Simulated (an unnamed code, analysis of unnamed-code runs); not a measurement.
**The vacancy V_Br in LiBr (Fm-3m) at charge +1**

How does the lattice of LiBr (Fm-3m) respond to V_Br at charge +1, and which states lie at the filling edge? The model is a cell of 64 host atoms with 1 Br taken out.

Method: plane-wave PAW DFT, PBE; relaxation and single points of a defect supercell at fixed charge in a uniform background, in the unnamed code.

## Step 1: Set-up

The cell holds 63 atoms: 32 Li and 31 Br. Cell: a = 11.018 Å, b = 11.018 Å, c = 11.018 Å, α = 90.0°, β = 90.0°, γ = 90.0°. It derives from LiBr (space group Fm-3m). Nearest the centre at fractional (0.250, 0.500, 0.500): Li28 at 2.75 Å, Li27 at 2.75 Å, Li12 at 2.75 Å, Li19 at 2.75 Å, Li25 at 2.75 Å, Li56 at 2.75 Å, Br24 at 3.90 Å, Br16 at 3.90 Å. The cell carries charge +1.

Structure file:

```xyz
63
Lattice="11.0178 0.0000 0.0000 0.0000 11.0178 0.0000 0.0000 0.0000 11.0178" Properties=species:S:1:pos:R:3 pbc="T T T"
Li    0.0000    0.0000    0.0000
Li    0.0000    2.7544    2.7544
Li    2.7544    0.0000    2.7544
Li    2.7544    2.7544    0.0000
Br    0.0000    0.0000    2.7544
Br    0.0000    2.7544    0.0000
Br    2.7544    0.0000    0.0000
Br    2.7544    2.7544    2.7544
Li    0.0000    0.0000    5.5089
Li    0.0000    2.7544    8.2633
Li    2.7544    0.0000    8.2633
Li    2.7544    2.7544    5.5089
Br    0.0000    0.0000    8.2633
Br    0.0000    2.7544    5.5089
Br    2.7544    0.0000    5.5089
Br    2.7544    2.7544    8.2633
Li    0.0000    5.5089    0.0000
Li    0.0000    8.2633    2.7544
Li    2.7544    5.5089    2.7544
Li    2.7544    8.2633    0.0000
Br    0.0000    5.5089    2.7544
Br    0.0000    8.2633    0.0000
Br    2.7544    5.5089    0.0000
Br    2.7544    8.2633    2.7544
Li    0.0000    5.5089    5.5089
Li    0.0000    8.2633    8.2633
Li    2.7544    5.5089    8.2633
Li    2.7544    8.2633    5.5089
Br    0.0000    5.5089    8.2633
Br    0.0000    8.2633    5.5089
Br    2.7544    8.2633    8.2633
Li    5.5089    0.0000    0.0000
Li    5.5089    2.7544    2.7544
Li    8.2633    0.0000    2.7544
Li    8.2633    2.7544    0.0000
Br    5.5089    0.0000    2.7544
Br    5.5089    2.7544    0.0000
Br    8.2633    0.0000    0.0000
Br    8.2633    2.7544    2.7544
Li    5.5089    0.0000    5.5089
Li    5.5089    2.7544    8.2633
Li    8.2633    0.0000    8.2633
Li    8.2633    2.7544    5.5089
Br    5.5089    0.0000    8.2633
Br    5.5089    2.7544    5.5089
Br    8.2633    0.0000    5.5089
Br    8.2633    2.7544    8.2633
Li    5.5089    5.5089    0.0000
Li    5.5089    8.2633    2.7544
Li    8.2633    5.5089    2.7544
Li    8.2633    8.2633    0.0000
Br    5.5089    5.5089    2.7544
Br    5.5089    8.2633    0.0000
Br    8.2633    5.5089    0.0000
Br    8.2633    8.2633    2.7544
Li    5.5089    5.5089    5.5089
Li    5.5089    8.2633    8.2633
Li    8.2633    5.5089    8.2633
Li    8.2633    8.2633    5.5089
Br    5.5089    5.5089    8.2633
Br    5.5089    8.2633    5.5089
Br    8.2633    5.5089    5.5089
Br    8.2633    8.2633    8.2633
```

The host's dielectric constants go in as inputs: 3.56 for the electrons alone, 12.63 with the ions, from a response run on this crystal (DFPT, PBEsol) at that run's own cell.

The cell's shortest repeat is 11.0 Å.

## Step 2: Relaxation, PBE

Random displacements of about 0.05 Å break the site symmetry at the start, so that the relaxation can reach a distorted minimum if there is one. Forces are taken at the zone centre alone. The cell holds 1 electron fewer than the neutral one, with a uniform background that keeps it neutral on the whole.

The input, qp1.relax_smeared/input.yaml:

```yaml
crystal:
  lattice:
    - [5.50888044, 0.0, 0.0]
    - [0.0, 5.50888044, 0.0]
    - [0.0, 0.0, 5.50888044]
  atoms:
    - { symbol: Li, position: [0.0, 0.0, 0.0] }
    - { symbol: Li, position: [0.0, 0.5, 0.5] }
    - { symbol: Li, position: [0.5, 0.0, 0.5] }
    - { symbol: Li, position: [0.5, 0.5, 0.0] }
    - { symbol: Br, position: [0.0, 0.0, 0.5] }
    - { symbol: Br, position: [0.0, 0.5, 0.0] }
    - { symbol: Br, position: [0.5, 0.0, 0.0] }
    - { symbol: Br, position: [0.5, 0.5, 0.5] }
  supercell: [2, 2, 2]
  defects: [{ vacancy: 30 }]
total_charge: 1
basis:
  ecutwfc: 420
  xc_grid: 2
hamiltonian:
  xc: pbe
kpoints:
  mp_grid: { grid: [1, 1, 1] }
scf:
  occupations: { method: fermi_dirac, width: 0.01 }
  max_iter: 100
output:
  forces: true
  charged_corrections: { epsilon: 3.56, static_epsilon: 12.63 }
relax:
  f_tol: 0.01
  max_steps: 80
  random_displacement: { amplitude: 0.05, seed: 7 }
checkpoint:
  write: "../qp1.relax_smeared.run"
  compress: false
  write_wavefunctions: true
  write_every: 100000
```

On the command line:

```sh
dft run input.yaml --threads 4 --pin off --max-ram 7536MiB --backend cpu --events-out ev --progress --plain --runs-dir out
```

Numbers of over 12 decimals in the logs are rounded to 6 here.

The log of the run:

```text
[... repeated set-up lines and file paths are left out, and long positions are rounded to six places ...]
Engine: dft, x86_64-unknown-linux-gnu
Pseudopotentials: kind: paw
Pseudopotential: Li, paw, valence charge 3, recommended cutoff 420 eV (normal), Li.paw
Pseudopotential: Br, paw, valence charge 7, recommended cutoff 420 eV (normal), Br.paw
Functional definition: PBE
  parameter kappa = 0.804
  parameter beta = 0.066725
  exchange = pbe_x(kappa = kappa, mu = beta*pi^2/3)
  correlation = pbe_c(beta = beta)
Crystal: 63 atoms, lattice volume = 1337.458 Å³
Basis set: ecut = 420 eV, 26001 PW (Γ), exchange–correlation on 150×150×150 points (8 copies of the dense FFT grid, shifted against one another)
Bands: 219, of which v1, the nominal top of the filled ones, is band 156 counted from 1 (155 counted from 0)
Symmetry: 1 space group operations
k-points: 1
Non-local potential: Li, projectors of the file, l = 0: 3, l = 1: 2, l = 2: 1
Non-local potential: Br, projectors of the file, l = 0: 2, l = 1: 2, l = 2: 2
PAW form: soft (Blöchl's): semilocal exchange-correlation on the pseudo side does not see the compensation charge
PAW one-centre angular grid: Li, 110 points (default); XC on 64 Gauss nodes
PAW one-centre angular grid: Br, 110 points (default); XC on 64 Gauss nodes
Initial density: superposition of atomic densities (neutral atoms scaled as one to the charged cell's electrons: chi_scale 0, normalization atom), corrected by the library's trained network
Initial wavefunctions: pseudopotential atomic-orbital guess
Functional: x = pbe(κ = 0.804, μ = 0.219515), c = pbe(β = 0.066725)
SCF iter   1: F=—  HF=-92928.142111 eV  |F-HF|=—  |Δ(HF+E_count)|=         —  Δρ=2.07e-3  dr2=2.32e-1  ethr=1.77e-3  ⟨swp⟩=8.0  Hψ=1014  notcnv=0  defer=48
preconditioner: auto → Resta (q_TF=auto, 2.141 Å⁻¹)  ε∞=2.8  [insulator: Δε(μ)=3.417 eV  Ē_g=11.806 eV  σ=0.010 eV  W_gap=1.00  n_scr=250 (ndim 8)  ℏωp=16.0 eV  f_vac=0.002  D(μ)=0.00/eV (n_scr^D=0)  ε∞_Penn≈2.8]
SCF iter   2: F=—  HF=-92928.098867 eV  |F-HF|=—  |Δ(HF+E_count)|=   4.32e-2  Δρ=1.07e-3  dr2=6.09e-2  ethr=7.42e-5  ⟨swp⟩=3.0  Hψ=330  notcnv=0  defer=54
SCF iter   3: F=—  HF=-92928.097109 eV  |F-HF|=—  |Δ(HF+E_count)|=   1.76e-3  Δρ=3.48e-4  dr2=7.37e-3  ethr=1.95e-5  ⟨swp⟩=4.0  Hψ=268  notcnv=0  defer=54
SCF iter   4: F=—  HF=-92928.104789 eV  |F-HF|=—  |Δ(HF+E_count)|=   7.68e-3  Δρ=8.99e-5  dr2=3.07e-4  ethr=2.36e-6  ⟨swp⟩=4.0  Hψ=277  notcnv=0  defer=54
SCF iter   5: F=—  HF=-92928.104763 eV  |F-HF|=—  |Δ(HF+E_count)|=   2.58e-5  Δρ=2.44e-5  dr2=1.61e-5  ethr=9.85e-8  ⟨swp⟩=3.0  Hψ=479  notcnv=0  defer=54
SCF iter   6: F=-92928.104808 eV  HF=-92928.104806 eV  |F-HF|=1.75e-6  |Δ(HF+E_count)|=   4.30e-5  Δρ=7.87e-6  dr2=1.33e-6  ethr=8.01e-10  ⟨swp⟩=5.0  Hψ=684  notcnv=0
SCF 1 converged in 6 iterations: F = -92928.104808 eV  dr2 = 1.33e-6
  greatest PAW one-centre occupation: 1.000 electrons in one spin orbital (limit 2), on the Li atom at site 24 (counted from 0), in its partial waves of l = 0
relax step   1: F+E_penalty+E_count = -92928.10480763 eV  Δ(F+E_penalty+E_count) = +0.000e0 eV  max|allowed force component| = 6.899e-1 eV/Å  Δτ_max = 0.0000 Å  (6 SCF iters, dr2 threshold 2.50e-6 eV, accepted)
[... the SCF cycles and remarks between the steps are left out from here to the last step ...]
relax step   2: F+E_penalty+E_count = -92928.90260590 eV  Δ(F+E_penalty+E_count) = -7.978e-1 eV  max|allowed force component| = 2.017e-1 eV/Å  Δτ_max = 0.1950 Å  (5 SCF iters, dr2 threshold 2.97e-5 eV, accepted)
relax step   3: F+E_penalty+E_count = -92928.97497149 eV  Δ(F+E_penalty+E_count) = -7.237e-2 eV  max|allowed force component| = 1.405e-2 eV/Å  Δτ_max = 0.0886 Å  (5 SCF iters, dr2 threshold 2.54e-6 eV, accepted)
SCF iter   1: F=—  HF=-92928.977599 eV  |F-HF|=—  |Δ(HF+E_count)|=         —  Δρ=4.45e-4  dr2=2.17e-3  ethr=6.13e-6  ⟨swp⟩=5.0  Hψ=548  notcnv=0  defer=58
SCF iter   2: F=—  HF=-92928.977627 eV  |F-HF|=—  |Δ(HF+E_count)|=   2.76e-5  Δρ=2.31e-4  dr2=5.46e-4  ethr=6.95e-7  ⟨swp⟩=1.0  Hψ=252  notcnv=0  defer=58
SCF iter   3: F=—  HF=-92928.977669 eV  |F-HF|=—  |Δ(HF+E_count)|=   4.15e-5  Δρ=2.50e-5  dr2=1.07e-5  ethr=1.75e-7  ⟨swp⟩=2.0  Hψ=233  notcnv=0  defer=58
SCF iter   4: F=—  HF=-92928.975895 eV  |F-HF|=—  |Δ(HF+E_count)|=   1.77e-3  Δρ=1.06e-5  dr2=2.08e-6  ethr=3.43e-9  ⟨swp⟩=2.0  Hψ=317  notcnv=0  defer=58
SCF iter   5: F=—  HF=-92928.975896 eV  |F-HF|=—  |Δ(HF+E_count)|=   1.89e-6  Δρ=3.46e-6  dr2=1.65e-7  ethr=6.65e-10  ⟨swp⟩=2.0  Hψ=254  notcnv=0  defer=58
SCF iter   6: F=-92928.975897 eV  HF=-92928.975897 eV  |F-HF|=9.02e-10  |Δ(HF+E_count)|=   2.16e-7  Δρ=7.36e-7  dr2=1.20e-8  ethr=3.21e-11  ⟨swp⟩=4.0  Hψ=628  notcnv=0
SCF 4 converged in 6 iterations: F = -92928.975897 eV  dr2 = 1.20e-8
relax step   4: F+E_penalty+E_count = -92928.97589664 eV  Δ(F+E_penalty+E_count) = -9.251e-4 eV  max|allowed force component| = 1.334e-3 eV/Å  Δτ_max = 0.0112 Å  (6 SCF iters, accepted)
NSCF: frozen V_eff on 1 k-points
the search or the solves at the SCF's close may have found levels that the self-consistency loop had missed (the run counts none). By its estimate they hold under 1e-12 electrons; where the run keeps them, the occupations were computed again with them
the band table was solved once a step of the walk had ended and its energy, with any forces and stress, was formed, with the checks that follow a solve (1208 applications of the Hamiltonian). They found nothing against the state; [...]
SCF converged after 6 iterations
Free energy (F): -92928.975897 eV
Harris-Foulkes:  -92928.975897 eV  (|F-HF|=9.02e-10)
Internal energy: -92928.975897 eV  (E = F + TS)
E sigma→0 (E₀):  -92928.975897 eV
Fermi energy:    4.086190 eV
--- Per-component energies (eV) ---
  E_band       = -3310.417913
  E_kinetic    = 4837.802038
  E_local      = -10265.016393  (includes V_loc(G=0)·N_el)
  E_nonlocal   = 1115.095209
  E_hartree    = 2720.056702
  E_xc         = -8557.329666
  E_vxc        = -3671.510979  (∫ρ·V_xc dr)
  E_paw        = -70316.972770  (= ΣΔE_a)
  E_vpaw       = -766.902187  (= ΣTr[D̂ρ^β])
  E_aug_tail   = 0.000210  (compensation charges beyond the density's cutoff)
  E_ewald      = -12462.611226
  E_smearing   = -0.000000  (= −TS)
  E_closure    = -0.000000  (closes the sum)
  E_deformation_potential = 10.315572  (in the stress; not in F)
  Σ components = -92928.975897   (vs F -92928.975897, Δ=0.00e0)
--- Forces (eV/Å), atoms counted from 1 ---
  atom   1  Li    -0.00028666     0.00029106     0.00020895
  atom   2  Li    -0.00032902     0.00024935     0.00052199
  [... 5 atoms left out ...]
  atom   8  Br    -0.00019354    -0.00032328    -0.00040313
  [... 3 atoms left out ...]
  atom  12  Li     0.00014691    -0.00066836     0.00039644
  [... 1 atom left out ...]
  atom  14  Br    -0.00000592    -0.00024412     0.00011602
  [... 4 atoms left out ...]
  atom  19  Li    -0.00090441    -0.00034168    -0.00078729
  [... 4 atoms left out ...]
  atom  24  Br     0.00005180     0.00016311    -0.00047252
  atom  25  Li    -0.00109721     0.00084959    -0.00001622
  [... 1 atom left out ...]
  atom  27  Li    -0.00030106    -0.00038847     0.00088320
  atom  28  Li    -0.00006232     0.00129411     0.00001630
  [... 2 atoms left out ...]
  atom  31  Br     0.00034379     0.00009321     0.00018269
  [... 24 atoms left out ...]
  atom  56  Li     0.00108222     0.00091235     0.00025298
  [... 7 atoms left out ...]
  max |Σ_I F_I| component: 3.51e-5 eV/Å
--- Charged-cell corrections in eV (Makov–Payne, q = +1.000 e, ε = 12.630) ---
  F (periodic)     = -92928.975897  (uncorrected; the corrections below are reported, never added to it)
  E_corr1          = +0.146801  (monopole, q²α_M/2εL)
  F Makov-Payne    = -92928.829095  (F + E_corr1; no measured alignment; for a localised charge, not one spread in a band: unchecked)
  no potential alignment in this run, which stands beside a crystal: run the host's input off dft write-host-input, and read the two finished runs by dft place-levels (neither reads a slab, a wire or a sheet, whose cell leaves a vacuum)
--- Band table (eV) ---
  k-point 0: bands = ["-42.5970", "-42.5968", "-42.5968", "-42.5967", [... 211 left out ...] "10.4380", "10.4380", "10.4380", "10.4984"]
--- Relaxed structure (4 steps of the walk, 4 accepted, 0 SCFs on fresh bases) ---
  F+E_penalty+E_count = -92928.97589664 eV   max|allowed force component| = 1.334e-3 eV/Å
  atoms:
    - { symbol: Li, position: [-0.000966, -0.000606, -0.000151] }
    - { symbol: Li, position: [0.000417, 0.249361, 0.249787] }
    [... 5 atoms left out ...]
    - { symbol: Br, position: [0.250406, 0.255333, 0.255774] }
    [... 3 atoms left out ...]
    - { symbol: Li, position: [0.250334, 0.226351, 0.499813] }
    [... 1 atom left out ...]
    - { symbol: Br, position: [0.006206, 0.255266, 0.499864] }
    [... 4 atoms left out ...]
    - { symbol: Li, position: [0.250577, 0.499506, 0.226815] }
    [... 4 atoms left out ...]
    - { symbol: Br, position: [0.250390, 0.743581, 0.255760] }
    - { symbol: Li, position: [-0.022640, 0.499276, 0.499889] }
    [... 1 atom left out ...]
    - { symbol: Li, position: [0.250422, 0.499547, 0.772937] }
    - { symbol: Li, position: [0.250390, 0.772457, 0.499865] }
    [... 2 atoms left out ...]
    - { symbol: Br, position: [0.250351, 0.743607, 0.744031] }
    [... 24 atoms left out ...]
    - { symbol: Li, position: [0.523460, 0.499281, 0.499866] }
    [... 7 atoms left out ...]
```

Wall time 16 s (4 threads of AMD EPYC 7R13 (Zen 3), shared host); peak memory 1.2 GiB.

Step by step:

```
step  energy less that of the first step (eV)  largest force component (eV/Å)
   1                                   0.0000                          0.6899
   2                                  -0.7978                          0.2017
   3                                  -0.8702                          0.0140
   4                                  -0.8711                          0.0013
```

The atoms that moved most (Å, from the sites as typed, ahead of the random displacement, the mean shift of all atoms taken out):

```
atom      dx      dy      dz  length
Li12  -0.001  -0.254  -0.001   0.254
Li56   0.254  -0.002   0.000   0.254
Li19   0.002   0.001  -0.254   0.254
Li27   0.000   0.001   0.254   0.254
Li25  -0.254  -0.002   0.000   0.254
Li28   0.000   0.254   0.000   0.254
Br16   0.000   0.065  -0.065   0.092
Br61  -0.065  -0.065   0.000   0.092
```

The largest force component ends at 0.0013 eV/Å, within the tolerance of 0.01 eV/Å. The energy fell by 0.87 eV, counted from the randomly displaced start.

The atoms nearest to the centre after the run:

```
atom  distance (Å)
Li28         3.002
Li25         3.004
Li27         3.007
Li19         3.010
Li56         3.013
Li12         3.015
Br30         3.797
Br31         3.799
Br29         3.800
Br24         3.800
Br21         3.802
Br61         3.802
Br14         3.806
Br60         3.806
Br16         3.807
Br52         3.808
```

(Part 1 of 2 ends here.)

[Logs are printed without paths, hosts, clocks, repeated set-up lines and the standing remarks that a program may print on its own settings, such as how far it seeks lower states.]

[Hosts, paths, dates, database ids (printed as entryN), source tags and the programs' standing remarks are cut or masked in the printed files.]

[A defect's name tells the site on which it was built; relaxed atoms can leave that site.]

[For some hosts the program warned that the k-mesh of the response run may be too coarse for force constants and the static dielectric constant; such warnings are not shown here.]
